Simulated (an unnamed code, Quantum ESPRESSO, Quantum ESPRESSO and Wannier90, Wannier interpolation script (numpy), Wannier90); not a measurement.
**InBi: spin Hall conductivity from Wannier functions**

Wanted: a Wannier model of InBi with spin–orbit coupling and its spin Hall conductivity.

Main program and level: Quantum ESPRESSO and Wannier90; PBE, plane waves, spinors with spin–orbit coupling; Wannier interpolation.

The database entry behind the starting cell differs from later determinations by our own check (an axis about 1.4 % long against later determinations), so it need not match the best structure at ambient conditions.

## 1. The structure

Symmetry: P4/nmm, No. 129, tetragonal system. Conventional cell: a = 4.959 Å, b = 4.959 Å, c = 4.840 Å, α = 90.00°, β = 90.00°, γ = 90.00°. Nearest to In lie 4 Bi at 3.12 Å. Nearest to Bi lie 4 In at 3.12 Å. Farther neighbours are not listed.

Structure file:

```cif
data_structure
_symmetry_space_group_name_H-M 'P4/nmm:1'
_symmetry_Int_Tables_number 129
_cell_length_a 4.9589
_cell_length_b 4.9589
_cell_length_c 4.8396
_cell_angle_alpha 90.000
_cell_angle_beta 90.000
_cell_angle_gamma 90.000
_cell_volume 119.01
loop_
_atom_site_label
_atom_site_type_symbol
_atom_site_symmetry_multiplicity
_atom_site_Wyckoff_symbol
_atom_site_fract_x
_atom_site_fract_y
_atom_site_fract_z
_atom_site_occupancy
In1 In 2 a 0.00000 0.00000 0.00000 1
Bi1 Bi 2 c 0.00000 0.50000 0.39180 1
```

The cell is taken from the Crystallography Open Database. 

## 2. Self-consistent run

A spin Hall current needs spin–orbit coupling here, so the states are spinors from the start. The run fixes the density and the energy scale for the windows of the Wannier step.

File scf.in:

```
&control
  calculation = 'scf', prefix = 'w', outdir = './tmp', pseudo_dir = './pseudo'
/
&system
  ibrav = 0, nat = 4, ntyp = 2
  ecutwfc = 53
  occupations = 'smearing', smearing = 'fd', degauss = 0.003675
  nbnd = 75
  noncolin = .true., lspinorb = .true.
/
&electrons
  conv_thr = 1e-09, mixing_beta = 0.4, mixing_mode = 'plain', electron_maxstep = 100
/
CELL_PARAMETERS angstrom
 4.95890000 0.00000000 0.00000000
 0.00000000 4.95890000 0.00000000
 0.00000000 0.00000000 4.83960000
ATOMIC_SPECIES
 In 1.0 In.upf
 Bi 1.0 Bi.upf
ATOMIC_POSITIONS crystal
 In 0.00000000 0.00000000 0.00000000
 In 0.50000000 0.50000000 0.00000000
 Bi 0.00000000 0.50000000 0.39180000
 Bi 0.50000000 0.00000000 0.60820000
K_POINTS automatic
 4 4 4 0 0 0
```

Command:

```bash
OMP_NUM_THREADS=1 mpirun -n 4 pw.x -nk 4 -in scf.in > scf.out
```

The program printed:

```text
[excerpt: banner, timings and solver notes left out]
Program PWSCF v.7.5 starts
     bravais-lattice index     =            0
     lattice parameter (alat)  =       9.3710  a.u.
     unit-cell volume          =     803.1132 (a.u.)^3
     number of atoms/cell      =            4
     number of atomic types    =            2
     number of electrons       =        56.00
     number of Kohn-Sham states=           75
     kinetic-energy cutoff     =      53.0000  Ry
     charge density cutoff     =     212.0000  Ry
     scf convergence threshold =      1.0E-09
     mixing beta               =       0.4000
     number of iterations used =            8  plain     mixing
     Exchange-correlation= PBE
                           (   1   4   3   4   0   0   0)
     Non magnetic calculation with spin-orbit
     celldm(1)=   9.370963  celldm(2)=   0.000000  celldm(3)=   0.000000
     celldm(4)=   0.000000  celldm(5)=   0.000000  celldm(6)=   0.000000
     crystal axes: (cart. coord. in units of alat)
               a(1) = (   1.000000   0.000000   0.000000 )
               a(2) = (   0.000000   1.000000   0.000000 )
               a(3) = (   0.000000   0.000000   0.975942 )
     reciprocal axes: (cart. coord. in units 2 pi/alat)
               b(1) = (  1.000000  0.000000  0.000000 )
               b(2) = (  0.000000  1.000000  0.000000 )
               b(3) = (  0.000000  0.000000  1.024651 )
     PseudoPot. # 1 for In read from file:
     ./pseudo/In.upf
     Pseudo is Norm-conserving + core correction, Zval = 13.0
     Generated using ONCVPSP code by D. R. Hamann
     PseudoPot. # 2 for Bi read from file:
     ./pseudo/Bi.upf
     Pseudo is Norm-conserving + core correction, Zval = 15.0
     Generated using ONCVPSP code by D. R. Hamann
     atomic species   valence    mass     pseudopotential
     In               13.00     1.00000     In( 1.00)
     Bi               15.00     1.00000     Bi( 1.00)
     16 Sym. Ops., with inversion, found ( 8 have fractional translation)
   Cartesian axes
     site n.     atom                  positions (alat units)
         1        In     tau(   1) = (   0.0000000   0.0000000   0.0000000  )
         2        In     tau(   2) = (   0.5000000   0.5000000   0.0000000  )
         3        Bi     tau(   3) = (   0.0000000   0.5000000   0.3823742  )
         4        Bi     tau(   4) = (   0.5000000   0.0000000   0.5935681  )
     number of k points=    18  Fermi-Dirac smearing, width (Ry)=  0.0037
                       cart. coord. in units 2pi/alat
[... cut ...]
          k =-0.5000-0.5000 0.2562 (  5268 PWs)   bands (ev):
   -13.5862 -13.5862 -13.5862 -13.5862 -13.5687 -13.5687 -13.5687 -13.5687
   -10.6108 -10.6108 -10.6108 -10.6108 -10.6015 -10.6015 -10.6015 -10.6015
   -10.5766 -10.5766 -10.5766 -10.5766  -4.4948  -4.4948  -4.4948  -4.4948
    -4.4762  -4.4762  -4.4762  -4.4762  -3.6763  -3.6763  -3.6763  -3.6763
    -3.6379  -3.6379  -3.6379  -3.6379  -3.5640  -3.5640  -3.5640  -3.5640
     0.1914   0.1914   0.1914   0.1914   4.6186   4.6186   4.6186   4.6186
     7.5437   7.5437   7.5437   7.5437   8.2446   8.2446   8.2446   8.2446
    13.1642  13.1642  13.1642  13.1642  14.2834  14.2834  14.2834  14.2834
    16.2997  16.2997  16.2997  16.2997  17.2256  17.2256  17.2256  17.2256
    19.0844  19.0844  19.0853
          k =-0.5000-0.5000-0.5123 (  5248 PWs)   bands (ev):
   -13.5858 -13.5858 -13.5858 -13.5858 -13.5681 -13.5681 -13.5681 -13.5681
   -10.6105 -10.6105 -10.6105 -10.6105 -10.6023 -10.6023 -10.6023 -10.6023
   -10.5752 -10.5752 -10.5752 -10.5752  -4.4946  -4.4946  -4.4946  -4.4946
    -4.4777  -4.4777  -4.4777  -4.4777  -3.6801  -3.6801  -3.6801  -3.6801
    -3.6394  -3.6394  -3.6394  -3.6394  -3.5594  -3.5594  -3.5594  -3.5594
     0.3641   0.3641   0.3641   0.3641   5.5530   5.5530   5.5530   5.5530
     6.2126   6.2126   6.2126   6.2126   6.9497   6.9497   6.9497   6.9497
    14.1892  14.1892  14.1892  14.1892  16.5853  16.5853  16.5853  16.5853
    17.2759  17.2759  17.2759  17.2759  17.7501  17.7501  17.7501  17.7501
    19.1833  19.1833  19.1834
     the Fermi energy is    10.5985 ev
!    total energy              =    -593.23887528 Ry
     estimated scf accuracy    <          1.7E-11 Ry
     smearing contrib. (-TS)   =      -0.00129882 Ry
     internal energy E=F+TS    =    -593.23757646 Ry
     The total energy is F=E-TS. E is the sum of the following terms:
     one-electron contribution =    -165.91760709 Ry
     hartree contribution      =     122.85926544 Ry
     xc contribution           =    -166.25965861 Ry
     ewald contribution        =    -383.91957620 Ry
     convergence has been achieved in  10 iterations
     XML data file, charge density, pseudopotentials, collected wavefunctions
     Called by init_run:
     Called by electrons:
     Called by c_bands:
     Called by *egterg:
     Called by h_psi:
                                        0.00s GPU  (     243 calls)
     General routines
     Parallel routines
=------------------------------------------------------------------------------=
   JOB DONE.
=------------------------------------------------------------------------------=
=------------------------------------------------------------------------------=
   JOB DONE.
=------------------------------------------------------------------------------=
```

It took 83 s on 4 MPI ranks of Intel Xeon at 2.70GHz, shared host.

Numbers from this step:

* Fermi energy: 10.60 eV

The run, held to time reversal, converged; its Fermi energy lies at 10.60 eV on this program's zero.

## 3. Reference path

A path that lies mostly off the mesh serves as the test of the interpolation.

File bands.in:

```
&control
  calculation = 'bands', prefix = 'w', outdir = './tmp', pseudo_dir = './pseudo', verbosity = 'low'
/
&system
  ibrav = 0, nat = 4, ntyp = 2
  ecutwfc = 53
  occupations = 'smearing', smearing = 'fd', degauss = 0.003675
  nbnd = 75
  noncolin = .true., lspinorb = .true.
/
&electrons
  conv_thr = 1e-09, mixing_beta = 0.4, mixing_mode = 'plain', electron_maxstep = 100, diago_full_acc = .true.
/
CELL_PARAMETERS angstrom
 4.95890000 0.00000000 0.00000000
 0.00000000 4.95890000 0.00000000
 0.00000000 0.00000000 4.83960000
ATOMIC_SPECIES
 In 1.0 In.upf
 Bi 1.0 Bi.upf
ATOMIC_POSITIONS crystal
 In 0.00000000 0.00000000 0.00000000
 In 0.50000000 0.50000000 0.00000000
 Bi 0.00000000 0.50000000 0.39180000
 Bi 0.50000000 0.00000000 0.60820000
K_POINTS crystal_b
6
 0.00000000 0.00000000 0.00000000 10
 0.00000000 0.50000000 0.00000000 10
 0.50000000 0.50000000 0.00000000 10
 0.00000000 0.00000000 0.00000000 10
 0.00000000 0.00000000 0.50000000 10
 0.00000000 0.50000000 0.50000000 10
```

Command:

```bash
OMP_NUM_THREADS=1 mpirun -n 4 pw.x -nk 4 -in bands.in > bands.out
```

The program printed:

```text
[excerpt: banner, timings and solver notes left out]
[banner, memory and clock lines left out]
     bravais-lattice index     =            0
     lattice parameter (alat)  =       9.3710  a.u.
     unit-cell volume          =     803.1132 (a.u.)^3
     number of atoms/cell      =            4
     number of atomic types    =            2
     number of electrons       =        56.00
     number of Kohn-Sham states=           75
     kinetic-energy cutoff     =      53.0000  Ry
     charge density cutoff     =     212.0000  Ry
     Exchange-correlation= PBE
[...]
-4.4673  -4.4673  -4.4673  -4.4673  -3.6613  -3.6613  -3.6613  -3.6613
    -3.6160  -3.6160  -3.6160  -3.6160  -3.6097  -3.6097  -3.6097  -3.6097
     0.0540   0.0540   0.0540   0.0540   4.4980   4.4980   4.4980   4.4980
     8.7836   8.7836   8.7836   8.7836   9.8314   9.8314   9.8314   9.8314
    10.6414  10.6414  10.6414  10.6414  12.4249  12.4249  12.4249  12.4249
    15.9158  15.9158  15.9158  15.9158  16.6993  16.6993  16.6993  16.6993
    19.1300  19.1300  19.1300
     XML data file, pseudopotentials, collected wavefunctions
                                        0.00s GPU  (    1122 calls)
                                        0.00s GPU  (    1122 calls)
```

Wall time 3.4 min (4 MPI ranks); 14 min of CPU time.

## 4. States on the Wannier mesh

This interface needs every point of a uniform mesh, without symmetry, and many empty states for the outer window.

File nscf.in:

```
&control
  calculation = 'nscf', prefix = 'w', outdir = './tmp', pseudo_dir = './pseudo', verbosity = 'low'
/
&system
  ibrav = 0, nat = 4, ntyp = 2
  ecutwfc = 53
  occupations = 'smearing', smearing = 'fd', degauss = 0.003675
  nbnd = 90
  noncolin = .true., lspinorb = .true.
  nosym = .true., noinv = .true.
/
&electrons
  conv_thr = 1e-09, mixing_beta = 0.4, mixing_mode = 'plain', electron_maxstep = 100, diago_full_acc = .true.
/
CELL_PARAMETERS angstrom
 4.95890000 0.00000000 0.00000000
 0.00000000 4.95890000 0.00000000
 0.00000000 0.00000000 4.83960000
ATOMIC_SPECIES
 In 1.0 In.upf
 Bi 1.0 Bi.upf
ATOMIC_POSITIONS crystal
 In 0.00000000 0.00000000 0.00000000
 In 0.50000000 0.50000000 0.00000000
 Bi 0.00000000 0.50000000 0.39180000
 Bi 0.50000000 0.00000000 0.60820000
K_POINTS crystal
27
 0.0000000000 0.0000000000 0.0000000000 0.03703704
 0.0000000000 0.0000000000 0.3333333333 0.03703704
 0.0000000000 0.0000000000 0.6666666667 0.03703704
 ... (the rest of the uniform mesh)
```

Command:

```bash
OMP_NUM_THREADS=1 mpirun -n 4 pw.x -nk 4 -in nscf.in > nscf.out
```

The program printed:

```text
[excerpt: banner, timings and solver notes left out]
[banner, memory and clock lines left out]
     bravais-lattice index     =            0
     lattice parameter (alat)  =       9.3710  a.u.
     unit-cell volume          =     803.1132 (a.u.)^3
     number of atoms/cell      =            4
     number of atomic types    =            2
     number of electrons       =        56.00
     number of Kohn-Sham states=           90
     kinetic-energy cutoff     =      53.0000  Ry
     charge density cutoff     =     212.0000  Ry
[...]
12.0472  12.0472  13.1915  13.1915  14.3707  14.3707  14.7013  14.7013
    15.1473  15.1473  16.0278  16.0278  16.4923  16.4923  17.4033  17.4033
    18.3904  18.3904  18.8527  18.8527  18.9517  18.9517  19.8854  19.8854
    21.4634  21.4634  21.6988  21.6988  22.1748  22.1748  22.4318  22.4318
    22.8374  22.8374
     the Fermi energy is    10.6061 ev
     (compare with:    10.5985 eV, computed in scf)
     XML data file, pseudopotentials, collected wavefunctions
                                        0.00s GPU  (     399 calls)
                                        0.00s GPU  (     399 calls)
```

Run time: 2.5 min. Hardware: 4 MPI ranks; 10 min of CPU time.

## 5. The interface to Wannier90

Overlaps between neighbouring points give spreads and the position operator; the spin matrices serve the spin current.

File pw2wan.in:

```
&inputpp
  outdir = './tmp', prefix = 'w', seedname = 'w'
  write_mmn = .true., write_amn = .true., write_spn = .true., spn_formatted = .true.
/
```

Command:

```bash
OMP_NUM_THREADS=1 mpirun -n 4 pw2wannier90.x -in pw2wan.in > pw2wannier90.out
```

The program printed:

```text
[excerpt: banner, timings and solver notes left out]
[banner, memory and clock lines left out]
     Reading nscf_save data
     ./tmp/w.save/
     IMPORTANT: XC functional enforced from input :
     Exchange-correlation= PBE
                           (   1   4   3   4   0   0   0)
     Any further DFT definition will be discarded
     Please, verify this is what you really want
     Reading collected, re-writing distributed wavefunctions
      Spin CASE ( non-collinear )
  Wannier mode is: standalone
  -----------------
  *** Reading nnkp
  -----------------
[...]
0.000000    0.000000    0.000000  1  1  1    1.000000
[... cut ...]
  *** Compute  A projections
  Number of local k points =       27
  AMN calculated
  ---------------
  *** Compute  M
  ---------------
  Number of local k points =       27
  MMN calculated
  ------------------
  *** Compute  Spin
  ------------------
  Number of local k points =       27
  SPIN calculated
  *** Orbital terms are not computed
  *** SHC terms are not computed
  ----------------
  *** Write bands
  ----------------
  *** Plot info is not printed
  *** Parity info is not printed
  ------------
  *** Stop pp
  ------------
     Internal routines:
     Internal routines:
```

The job ended after 15 s (4 MPI ranks).

## 6. A variant

This run tests a mistake that is easy to make.

File w.win:

```
num_wann = 32
num_bands = 50
exclude_bands = 1-40
dis_win_max = 11.6
dis_froz_max = 10.6
dis_num_iter = 100
dis_conv_tol = 1e-7
dis_mix_ratio = 0.8
num_iter = 0
conv_tol = 1e-6
conv_window = 4
num_print_cycles = 50
guiding_centres = true
spinors = true
spn_formatted = true
write_u_matrices = true
begin projections
f=0.000000,0.000000,0.000000:s;p
f=0.500000,0.500000,0.000000:s;p
f=0.000000,0.500000,0.391800:s;p
f=0.500000,0.000000,0.608200:s;p
end projections
begin unit_cell_cart
ang
 4.95890000 0.00000000 0.00000000
 0.00000000 4.95890000 0.00000000
 0.00000000 0.00000000 4.83960000
end unit_cell_cart
begin atoms_frac
In 0.00000000 0.00000000 0.00000000
In 0.50000000 0.50000000 0.00000000
Bi 0.00000000 0.50000000 0.39180000
Bi 0.50000000 0.00000000 0.60820000
end atoms_frac
mp_grid = 3 3 3
begin kpoints
 0.0000000000 0.0000000000 0.0000000000
 0.0000000000 0.0000000000 0.3333333333
 0.0000000000 0.0000000000 0.6666666667
 ... (the rest of the uniform mesh)
end kpoints
```

Command:

```bash
OMP_NUM_THREADS=1 wannier90.x w > wannier90_bad.out
```

The program printed:

```text
[excerpt: banners, tables of k-points and intermediate centres left out]
                                    SYSTEM
                                    ------
                              Lattice Vectors (Ang)
                    a_1     4.958900   0.000000   0.000000
                    a_2     0.000000   4.958900   0.000000
                    a_3     0.000000   0.000000   4.839600
                   Unit Cell Volume:     119.00910  (Ang^3)
                        Reciprocal-Space Vectors (Ang^-1)
                    b_1     1.267052   0.000000   0.000000
                    b_2     0.000000   1.267052   0.000000
                    b_3     0.000000   0.000000   1.298286
 *----------------------------------------------------------------------------*
 |   Site       Fractional Coordinate          Cartesian Coordinate (Ang)     |
 +----------------------------------------------------------------------------+
 | in   1   0.00000   0.00000   0.00000   |    0.00000   0.00000   0.00000    |
 | in   2   0.50000   0.50000   0.00000   |    2.47945   2.47945   0.00000    |
 | bi   1   0.00000   0.50000   0.39180   |    0.00000   2.47945   1.89616    |
 | bi   2   0.50000   0.00000   0.60820   |    2.47945   0.00000   2.94344    |
 *----------------------------------------------------------------------------*
[... cut ...]
 +----------------------------------------------------------------------------+
 |                    Distance to Nearest-Neighbour Shells                    |
 |                    ------------------------------------                    |
 |          Shell             Distance (Ang^-1)          Multiplicity         |
 |          -----             -----------------          ------------         |
 +----------------------------------------------------------------------------+
 | The b-vectors are chosen automatically                                     |
 | The following shells are used:                       1,  2                 |
 +----------------------------------------------------------------------------+
 |                        Shell   # Nearest-Neighbours                        |
 |                        -----   --------------------                        |
 |                          1               4                                 |
 |                          2               2                                 |
 +----------------------------------------------------------------------------+
 | Completeness relation is fully satisfied [Eq. (B1), PRB 56, 12847 (1997)]  |
 +----------------------------------------------------------------------------+
 |                  b_k Vectors (Ang^-1) and Weights (Ang^2)                  |
 |                  ----------------------------------------                  |
 |            No.         b_k(x)      b_k(y)      b_k(z)        w_b           |
 |            ---        --------------------------------     --------        |
 +----------------------------------------------------------------------------+
 |                           b_k Directions (Ang^-1)                          |
 |                           -----------------------                          |
 |            No.           x           y           z                         |
 |            ---        --------------------------------                     |
 +----------------------------------------------------------------------------+
 Starting a new Wannier90 calculation ...
 Reading overlaps from w.mmn
 Reading projections from w.amn
 *------------------------------- DISENTANGLE --------------------------------*
 +----------------------------------------------------------------------------+
 |                              Energy  Windows                               |
 |                              ---------------                               |
 |                   Outer:   -1.54049  to   11.60000  (eV)                   |
 |                   Inner:   -1.54049  to   10.60000  (eV)                   |
 +----------------------------------------------------------------------------+
 Error at k-point    1 ndimwin 18 num_wann 32
 Exiting.......
 dis_windows: Energy window contains fewer states than number of target WFs
 (rank: 0)
```

Hardware: 1 MPI rank.

The input was rejected at the start.

The program's message: “dis_windows: Energy window contains fewer states than number of target WFs”

The fault put into the input: an outer window too narrow for the functions.

The subspace is picked from the outer window, which must hold at least as many states as functions at every k-point. Its top has to go up.

(Continued in part 2 of 3.)

[Logs and program files are shortened in this print: banners, set-up blocks, solver, clock and traceback lines can be left out without a mark of their own.]

[Logs are printed without paths, hosts, clocks, repeated set-up lines and the standing remarks that a program may print on its own settings, such as how far it seeks lower states.]

[Hosts, paths, dates, database ids (printed as entryN), source tags and the programs' standing remarks are cut or masked in the printed files.]

[Where a cell is said to come from a database of computed structures, the database is the Materials Project.]

[Lattice constants of own cells that a recipe calls measured were typed without a cited source.]
